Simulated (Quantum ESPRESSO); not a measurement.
# Angle-resolved view of the (001) face of hcp Mg (6-atom slab), part 4 of 6

Wanted: the bands by layer, the work function or ionisation potential, and valence spectra of the (001) face of hcp Mg (6-atom slab).

From the literature, measured:
- Work function, clean Mg(0001) work function: 3.84 eV (clean Mg surface, quoted literature value; literature value quoted for comparison; surface orientation of the measured sample not stated explicitly). Quoted in “O adsorption and incipient oxidation of the Mg(0001) surface”, 2003, arxiv:cond-mat/0307038.
- Relaxation, expansion of first interlayer distance relative to bulk spacing: 1.7 % (clean Mg(0001), quoted literature value; literature value quoted for comparison; temperature not stated). Quoted in “O adsorption and incipient oxidation of the Mg(0001) surface”, 2003, arxiv:cond-mat/0307038.

Quantum ESPRESSO 7.5; DFT, PBEsol, plane waves, ultrasoft GBRV pseudopotentials, scalar-relativistic.

So far. Step 2 (The crystal that the slab is cut from: self-consistent …): The run ends at a pressure of -1.16 GPa. Step 4 (Projected DOS and spectra): At the Fermi level the DOS is 0.91 states/eV a cell.

## Step 5: Relaxation

System of this step: Mg. The cell holds 6 atoms: 6 Mg. Cell: a = 3.209 Å, b = 3.209 Å, c = 29.026 Å, α = 90.0°, β = 90.0°, γ = 120.0°. It derives from Mg. How the cell was made: stoichiometric; both faces alike. Regions: L1, 1 atom (1 Mg); L2, 1 atom (1 Mg); L3, 1 atom (1 Mg); rest, 3 atoms (3 Mg). Vacuum lies along c.

Levels and vacuum steps follow bond lengths, so the atoms are relaxed first. 2 atoms are held to stand for the bulk.

relax.in

```
&control
  calculation = 'relax'
  prefix = 'pes'
  outdir = './tmp'
  pseudo_dir = './pp'
  tprnfor = .true.
  nstep = 45
  forc_conv_thr = 0.00117
/
&system
  ibrav = 0
  nat = 6
  ntyp = 1
  ecutwfc = 40.0
  ecutrho = 200.0
  occupations = 'smearing'
  nbnd = 38
  smearing = 'fd'
  degauss = 0.00367
/
&electrons
  conv_thr = 3.6e-08
  mixing_beta = 0.3
  electron_maxstep = 120
  mixing_mode = 'local-TF'
/
&ions
/
ATOMIC_SPECIES
Mg 24.3050 mg_pbesol_v1.4.uspp.F.UPF
CELL_PARAMETERS angstrom
 3.209300000 0.000000000 0.000000000
 -1.604650000 2.779335328 0.000000000
 0.000000000 0.000000000 29.025750000
ATOMIC_POSITIONS crystal
Mg 0.333333333 0.666666667 0.724382660
Mg 0.666666667 0.333333333 0.634629596
Mg 0.333333333 0.666666667 0.544876532 0 0 0
Mg 0.666666667 0.333333333 0.455123468 0 0 0
Mg 0.333333333 0.666666667 0.365370404
Mg 0.666666667 0.333333333 0.275617340
K_POINTS automatic
12 12 1 0 0 0
```

Launch:

```console
> OMP_NUM_THREADS=1 mpirun -n 4 pw.x -nk 4 -in relax.in > relax.out
```

Output:

```text
[banner, memory and clock lines left out]
Program PWSCF v.7.5 starts

          URL

     Message from routine setup:
     using ibrav=0 with symmetry is DISCOURAGED, use correct ibrav instead

     G-vector sticks info

     bravais-lattice index     =            0
     lattice parameter (alat)  =       6.0647  a.u.
     unit-cell volume          =    1747.1545 (a.u.)^3
     number of atoms/cell      =            6
     number of atomic types    =            1
     number of electrons       =        60.00
     number of Kohn-Sham states=           38
     kinetic-energy cutoff     =      40.0000  Ry
     charge density cutoff     =     200.0000  Ry
     scf convergence threshold =      3.6E-08
     mixing beta               =       0.3000
     number of iterations used =            8  local-TF  mixing
     energy convergence thresh.=      1.0E-04
     force convergence thresh. =      1.2E-03
     Exchange-correlation= SLA  PW   PSX  PSC
                           (   1   4  10   8   0   0   0)
     nstep                     =           45

     celldm(1)=   6.064698  celldm(2)=   0.000000  celldm(3)=   0.000000
     celldm(4)=   0.000000  celldm(5)=   0.000000  celldm(6)=   0.000000

     crystal axes: (cart. coord. in units of alat)
               a(1) = (   1.000000   0.000000   0.000000 )
               a(2) = (  -0.500000   0.866025   0.000000 )
               a(3) = (   0.000000   0.000000   9.044262 )

     reciprocal axes: (cart. coord. in units 2 pi/alat)
               b(1) = (  1.000000  0.577350 -0.000000 )
               b(2) = (  0.000000  1.154701  0.000000 )
               b(3) = (  0.000000 -0.000000  0.110567 )

     PseudoPot. # 1 for Mg read from file:
     ./pp/mg_pbesol_v1.4.uspp.F.UPF
     Pseudo is Ultrasoft, Zval = 10.0
     Generated by new atomic code, or converted to UPF format
     Using radial grid of  821 points,  7 beta functions with:
                l(1) =   0
                l(2) =   0
                l(3) =   0
                l(4) =   1
                l(5) =   1
                l(6) =   2
                l(7) =   2
     Q(r) pseudized with  8 coefficients,  rinner =    1.200   1.200   1.200
                                                       1.200   1.200

     atomic species   valence    mass     pseudopotential
     Mg               10.00    24.30500     Mg( 1.00)

     12 Sym. Ops., with inversion, found

   Cartesian axes

     site n.     atom                  positions (alat units)
         1        Mg     tau(   1) = (  -0.0000000   0.5773503   6.5515066  )
         2        Mg     tau(   2) = (   0.5000000   0.2886751   5.7397563  )
         3        Mg     tau(   3) = (  -0.0000000   0.5773503   4.9280061  )
         4        Mg     tau(   4) = (   0.5000000   0.2886751   4.1162559  )
         5        Mg     tau(   5) = (  -0.0000000   0.5773503   3.3045057  )
         6        Mg     tau(   6) = (   0.5000000   0.2886751   2.4927554  )

     number of k points=    19  Fermi-Dirac smearing, width (Ry)=  0.0037
                       cart. coord. in units 2pi/alat
        k(    1) = (   0.0000000   0.0000000   0.0000000), wk =   0.0138889
        k(    2) = (   0.0000000   0.0962250   0.0000000), wk =   0.0833333
        k(    3) = (   0.0000000   0.1924501   0.0000000), wk =   0.0833333
        k(    4) = (   0.0000000   0.2886751   0.0000000), wk =   0.0833333
        k(    5) = (   0.0000000   0.3849002   0.0000000), wk =   0.0833333
        k(    6) = (   0.0000000   0.4811252   0.0000000), wk =   0.0833333
        k(    7) = (   0.0000000  -0.5773503   0.0000000), wk =   0.0416667
        k(    8) = (   0.0833333   0.1443376   0.0000000), wk =   0.0833333
        k(    9) = (   0.0833333   0.2405626   0.0000000), wk =   0.1666667
        k(   10) = (   0.0833333   0.3367877   0.0000000), wk =   0.1666667
        k(   11) = (   0.0833333   0.4330127   0.0000000), wk =   0.1666667
        k(   12) = (   0.0833333   0.5292377   0.0000000), wk =   0.1666667
        k(   13) = (   0.1666667   0.2886751   0.0000000), wk =   0.0833333
        k(   14) = (   0.1666667   0.3849002   0.0000000), wk =   0.1666667
        k(   15) = (   0.1666667   0.4811252   0.0000000), wk =   0.1666667
        k(   16) = (   0.1666667   0.5773503   0.0000000), wk =   0.0833333
        k(   17) = (   0.2500000   0.4330127   0.0000000), wk =   0.0833333
        k(   18) = (   0.2500000   0.5292377   0.0000000), wk =   0.1666667
        k(   19) = (   0.3333333   0.5773503   0.0000000), wk =   0.0277778

     Dense  grid:    83617 G-vectors     FFT dimensions: (  27,  27, 250)

     Smooth grid:    59585 G-vectors     FFT dimensions: (  25,  25, 225)

     Initial potential from superposition of free atoms

     starting charge      58.1986, renormalised to      60.0000

     negative rho (up, down):  7.705E-04 0.000E+00
     Starting wfcs are   30 randomized atomic wfcs +    8 random wfcs

     per-process dynamical memory:    79.3 Mb

     Self-consistent Calculation

     iteration #  1     ecut=    40.00 Ry     beta= 0.30
     Davidson diagonalization with overlap
     ethr =  1.00E-02,  avg # of iterations =  8.2

     negative rho (up, down):  4.435E-04 0.000E+00

     total energy              =    -750.95973990 Ry
     estimated scf accuracy    <       0.91340926 Ry

     iteration #  2     ecut=    40.00 Ry     beta= 0.30
     Davidson diagonalization with overlap
     ethr =  1.52E-03,  avg # of iterations =  1.0

     negative rho (up, down):  6.171E-04 0.000E+00

     total energy              =    -750.58634552 Ry
     estimated scf accuracy    <       0.56217125 Ry

     iteration #  3     ecut=    40.00 Ry     beta= 0.30
     Davidson diagonalization with overlap
     ethr =  9.37E-04,  avg # of iterations =  2.0

     negative rho (up, down):  4.430E-03 0.000E+00

     total energy              =    -750.64916839 Ry
     estimated scf accuracy    <       0.05154423 Ry

     iteration #  4     ecut=    40.00 Ry     beta= 0.30
     Davidson diagonalization with overlap
     ethr =  8.59E-05,  avg # of iterations =  3.2

     negative rho (up, down):  8.017E-03 0.000E+00

     total energy              =    -750.64885166 Ry
     estimated scf accuracy    <       0.00885637 Ry

     iteration #  5     ecut=    40.00 Ry     beta= 0.30
     Davidson diagonalization with overlap
     ethr =  1.48E-05,  avg # of iterations =  4.7

     negative rho (up, down):  8.353E-03 0.000E+00

     total energy              =    -750.64937583 Ry
     estimated scf accuracy    <       0.00181385 Ry

     iteration #  6     ecut=    40.00 Ry     beta= 0.30
[...]
atom    5 type  1   force =     0.00000000    0.00000000    0.00007728
     atom    6 type  1   force =     0.00000000   -0.00000000    0.00167188

     Total force =     0.002367     Total SCF correction =     0.000079
     Energy error            =      5.1E-05 Ry
     Gradient error          =      1.7E-03 Ry/Bohr

     number of scf cycles    =   8
     number of bfgs steps    =   7

     energy             old  =    -750.6493874755 Ry
     energy             new  =    -750.6494384630 Ry

     CASE: energy            _new < energy            _old

     new trust radius        =       0.0251695442 bohr
     new conv_thr            =       0.0000000004 Ry

ATOMIC_POSITIONS (crystal)
Mg               0.3333333330        0.6666666670        0.7237092702
Mg               0.6666666670        0.3333333330        0.6330536014
Mg               0.3333333330        0.6666666670        0.5448765320    0   0   0
Mg               0.6666666670        0.3333333330        0.4551234680    0   0   0
Mg               0.3333333330        0.6666666670        0.3669463986
Mg               0.6666666670        0.3333333330        0.2762907298

     XML data file
     NEW-OLD atomic charge density approx. for the potential

[...]
per-process dynamical memory:   103.5 Mb

     Self-consistent Calculation

[...]
End of self-consistent calculation

[...]
k = 0.0000-0.5774 0.0000 (  7472 PWs)   bands (ev):

[...]
k = 0.1667 0.2887 0.0000 (  7442 PWs)   bands (ev):

[...]
4.5056   5.1973   5.5379   5.5612   5.7442   5.8973

          k = 0.1667 0.3849 0.0000 (  7465 PWs)   bands (ev):

[...]
3.5109   4.0427   4.1180   4.7761   4.8310   5.0172

          k = 0.1667 0.4811 0.0000 (  7491 PWs)   bands (ev):

[...]
2.5147   3.0627   3.5015   3.9901   4.1504   4.8845

          k = 0.1667 0.5774 0.0000 (  7508 PWs)   bands (ev):

[...]
2.4796   2.5422   3.5212   3.7594   4.5540   4.6402

          k = 0.2500 0.4330 0.0000 (  7508 PWs)   bands (ev):

[...]
3.0471   3.0826   3.4101   3.5019   3.6314   4.5569

          k = 0.2500 0.5292 0.0000 (  7524 PWs)   bands (ev):

[...]
2.2285   2.6036   2.8644   3.6281   3.7992   3.9517

          k = 0.3333 0.5774 0.0000 (  7512 PWs)   bands (ev):

   -74.7569 -74.7569 -74.5081 -74.5081 -74.5070 -74.5070 -41.7374 -41.7374
   -41.7094 -41.7094 -41.7093 -41.7093 -41.4804 -41.4804 -41.4787 -41.4753
   -41.4748 -41.4748 -41.4709 -41.4698 -41.4683 -41.4683 -41.4630 -41.4630
     0.6677   0.6822   0.6822   1.0211   1.0211   1.0366   1.5648   1.5648
     1.6402   2.4048   3.0255   3.0255   3.4442   3.9620

     the Fermi energy is     1.1428 ev

!    total energy              =    -750.64946586 Ry
[...]
smearing contrib. (-TS)   =      -0.00230921 Ry
     internal energy E=F+TS    =    -750.64715665 Ry

     The total energy is F=E-TS. E is the sum of the following terms:
     one-electron contribution =   -3500.41660303 Ry
     hartree contribution      =    1726.71662904 Ry
     xc contribution           =     -99.42210263 Ry
     ewald contribution        =    1122.47491997 Ry

     convergence has been achieved in  11 iterations

     Forces acting on atoms (cartesian axes, Ry/au):

     atom    1 type  1   force =     0.00000000    0.00000000   -0.00194611
     atom    2 type  1   force =     0.00000000    0.00000000    0.00091619
     atom    3 type  1   force =     0.00000000    0.00000000   -0.00236800
     atom    4 type  1   force =     0.00000000    0.00000000    0.00236800
     atom    5 type  1   force =     0.00000000    0.00000000   -0.00091619
     atom    6 type  1   force =     0.00000000    0.00000000    0.00194611

     Total force =     0.003042     Total SCF correction =     0.000053
     Energy error            =      2.7E-05 Ry
     Gradient error          =      1.9E-03 Ry/Bohr

     number of scf cycles    =   9
     number of bfgs steps    =   8

     energy             old  =    -750.6494384630 Ry
     energy             new  =    -750.6494658637 Ry

     CASE: energy            _new < energy            _old

     new trust radius        =       0.0047566814 bohr
     new conv_thr            =       0.0000000004 Ry

ATOMIC_POSITIONS (crystal)
Mg               0.3333333330        0.6666666670        0.7236225497
Mg               0.6666666670        0.3333333330        0.6329732460
Mg               0.3333333330        0.6666666670        0.5448765320    0   0   0
Mg               0.6666666670        0.3333333330        0.4551234680    0   0   0
Mg               0.3333333330        0.6666666670        0.3670267540
Mg               0.6666666670        0.3333333330        0.2763774503

     XML data file
     NEW-OLD atomic charge density approx. for the potential

[...]
per-process dynamical memory:   103.5 Mb

     Self-consistent Calculation

[...]
total energy              =    -750.64948173 Ry
     estimated scf accuracy    <       0.00029353 Ry

     iteration #  2     ecut=    40.00 Ry     beta= 0.30
     Davidson diagonalization with overlap
     ethr =  4.89E-07,  avg # of iterations =  1.0

     negative rho (up, down):  1.820E-05 0.000E+00

     total energy              =    -750.64946941 Ry
     estimated scf accuracy    <       0.00016668 Ry

     iteration #  3     ecut=    40.00 Ry     beta= 0.30
     Davidson diagonalization with overlap
     ethr =  2.78E-07,  avg # of iterations =  1.0

     negative rho (up, down):  1.788E-05 0.000E+00

     total energy              =    -750.64947581 Ry
     estimated scf accuracy    <       0.00000117 Ry

     iteration #  4     ecut=    40.00 Ry     beta= 0.30
     Davidson diagonalization with overlap
     ethr =  1.94E-09,  avg # of iterations =  1.3

     negative rho (up, down):  1.729E-05 0.000E+00

     total energy              =    -750.64947557 Ry
     estimated scf accuracy    <       0.00000081 Ry

     iteration #  5     ecut=    40.00 Ry     beta= 0.30
     Davidson diagonalization with overlap
     ethr =  1.35E-09,  avg # of iterations =  2.0

     negative rho (up, down):  2.149E-05 0.000E+00

     total energy              =    -750.64947566 Ry
     estimated scf accuracy    <       0.00000013 Ry

     iteration #  6     ecut=    40.00 Ry     beta= 0.30
     Davidson diagonalization with overlap
     ethr =  2.13E-10,  avg # of iterations =  1.8

     negative rho (up, down):  2.778E-05 0.000E+00

     total energy              =    -750.64947570 Ry
     estimated scf accuracy    <       0.00000005 Ry

     iteration #  7     ecut=    40.00 Ry     beta= 0.30
     Davidson diagonalization with overlap
     ethr =  8.84E-11,  avg # of iterations =  1.9

     negative rho (up, down):  3.952E-05 0.000E+00

     total energy              =    -750.64947571 Ry
     estimated scf accuracy    <       0.00000003 Ry

     iteration #  8     ecut=    40.00 Ry     beta= 0.30
     Davidson diagonalization with overlap
     ethr =  4.30E-11,  avg # of iterations =  2.2

     negative rho (up, down):  4.105E-05 0.000E+00

     total energy              =    -750.64947572 Ry
     estimated scf accuracy    <          6.0E-10 Ry

     iteration #  9     ecut=    40.00 Ry     beta= 0.30
     Davidson diagonalization with overlap
     ethr =  1.01E-12,  avg # of iterations =  3.0

     negative rho (up, down):  4.128E-05 0.000E+00

     End of self-consistent calculation

          k = 0.0000 0.0000 0.0000 (  7359 PWs)   bands (ev):

   -74.7592 -74.7592 -74.5106 -74.5095 -74.5080 -74.5077 -41.7409 -41.7409
   -41.6939 -41.6939 -41.6939 -41.6939 -41.4852 -41.4784 -41.4667 -41.4605
   -41.4605 -41.4584 -41.4584 -41.4579 -41.4550 -41.4550 -41.4547 -41.4547
    -5.5915  -5.1848  -4.5213  -3.6793  -2.5536  -1.2005  -0.0068   1.6929
     3.1489   4.3004   4.6947   5.7841   5.7987   7.6955

          k
```

It took 4.9 min on 4 MPI ranks of Intel Xeon Platinum 8488C (Sapphire Rapids), shared host.

The steps of the relaxation:

| step | energy less that of the first step (eV) | largest force (eV/Å) |
| --- | --- | --- |
| 1 | 0.0000 | 0.0660 |
| 2 | -0.0002 | 0.0658 |
| 3 | -0.0004 | 0.0611 |
| 4 | -0.0007 | 0.0556 |
| 5 | -0.0011 | 0.0495 |
| 6 | -0.0017 | 0.0394 |
| 7 | -0.0023 | 0.0349 |
| 8 | -0.0030 | 0.0430 |
| 9 | -0.0034 | 0.0609 |
| 10 | -0.0035 | 0.0644 |
| 11 | -0.0037 | 0.0667 |
| 12 | -0.0040 | 0.0684 |
| 13 | -0.0044 | 0.0715 |
| 14 | -0.0050 | 0.0749 |
| 15 | -0.0057 | 0.0793 |

The atoms that moved most (Å):

| atom | dx | dy | dz | length |
| --- | --- | --- | --- | --- |
| Mg2 | 0.000 | 0.000 | -0.061 | 0.061 |
| Mg5 | 0.000 | 0.000 | 0.061 | 0.061 |
| Mg6 | 0.000 | 0.000 | 0.059 | 0.059 |
| Mg1 | 0.000 | 0.000 | -0.059 | 0.059 |

Numbers from this step:

| Item | Value |
| --- | --- |
| free energy | -10213.1086 eV |
| Fermi energy | 1.133 eV |

The relaxation ends 0.9 meV an atom lower, with a reported largest force of 0.079 eV/Å.

(Part 4 of 6 ends here.)

[Logs are printed without paths, hosts, clocks, repeated set-up lines and the standing remarks that a program may print on its own settings, such as how far it seeks lower states.]

[Hosts, paths, dates, database ids (printed as entryN), source tags and the programs' standing remarks are cut or masked in the printed files.]

[Maps of the electrostatic potential energy from the unnamed code leave out the sawtooth potential of an applied field or a dipole correction, so their vacuum need not be flat; work functions include it.]
